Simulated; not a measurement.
## BAs: lattice thermal conductivity against temperature, fitted and tested on a withheld row

System: BAs, 1 B and 1 As in the cell, space group F-43m. Cell as run: a = 3.346, b = 3.346, c = 3.346 Å, angles 60.0, 60.0, 60.0°, 2 atoms. From the study “Phonon transport in BAs (F-43m)”.

Method: DFT LDA, scalar-relativistic, plane waves, PAW; PAW set soft_1. Settings shared by all rows: cutoff 420 eV, 12×12×12 k-mesh, fixed occupations, search for lower states off, third order supercell 4×4×4, pair cutoff 5.306 Å, distances inside cutoff 5, atoms in the supercell 128, q-mesh of the transport sums 23×23×23, isotopes natural, dipole term asked on, 4×4×4 supercell, PAW set soft 1. A measured thermal conductivity near room temperature is 1160 W/m/K (arxiv:1910.02152); the calculated 1072 W/m/K differs by -8 %. Part of this agreement may be a cancellation, since four-phonon scattering and the shift of frequencies with temperature are both left out, and a relaxation-time value usually lies below the full solution. The conductivities include the coherence part between close branches; the shares for grains, isotopes, branches and paths are of the relaxation-time populations alone. Cubic couplings among atoms farther apart than the pair cutoff are dropped, and neither the cutoff nor the q-mesh was shown to be converged here.

Computed values, one withheld:

| temperature (K) | lattice thermal conductivity (W/m/K) |
| --- | --- |
| 100 | 2198 |
| 150 | 1776 |
| 200 | 1467 |
| 300 | 1072 |
| 400 | 840 |
| 500 | 689 |
| 600 | 584 |
| 800 | ? |

Q: Choose a law, fit it, and give the withheld lattice thermal conductivity (temperature = 800 K).

**Law.** When phonons scatter mainly on other phonons, their number grows with T and κ falls roughly as 1/T at high temperature, a straight line of ln κ against ln T. Only rows from 300 K up are used. In symbols, ln κ = c0 + c1 ln T, with lattice thermal conductivity in W/m/K.

**Fit.** Least squares on 4 rows: the means are 6.0767 for ln T and 6.65395 for ln κ; the sums about the means are Sxx = 0.267858 and Sxy = -0.234675. So c1 = Sxy/Sxx = -0.87612 and c0 = 6.65395 − c1 × 6.0767 = 11.978.

| temperature (K) | ln T | ln κ | computed | fit | computed − fit |
| --- | --- | --- | --- | --- | --- |
| 300 | 5.7038 | 6.9773 | 1072 | 1075.8 | -3.8 |
| 400 | 5.9915 | 6.7334 | 840 | 836.1 | 3.9 |
| 500 | 6.2146 | 6.5352 | 689 | 687.6 | 1.4 |
| 600 | 6.3969 | 6.3699 | 584 | 586.1 | -2.1 |

The exponent is c1 = -0.876, against −1 for the simple law.

**Prediction.** At temperature = 800 K, ln T = 6.6846, the fit gives ln κ = 6.1215, so the law predicts 455.5 W/m/K. The computed value is 447 W/m/K, 8.5 below the prediction (1.9 % of it). The row lies beyond the fitted rows, so this is an extrapolation.

So the prediction fails: the law follows the fitted rows but not this one.

Measured cost: 24 min on 1 × NVIDIA GB200 (shared by up to 2 runs) with 18 threads of Arm Neoverse V2, shared host (finite-displacement phonons and thermal conductivity, LDA, BAs, 2 atoms in the unit cell, k-mesh 12×12×12, cutoff 420 eV, supercell 4×4×4, third-order supercell 4×4×4, dense mesh 23×23×23).

[Hosts, paths, dates, database ids (printed as entryN), source tags and the programs' standing remarks are cut or masked in the printed files.]

[A step with changed settings may run another functional than the one named; its input shows which.]
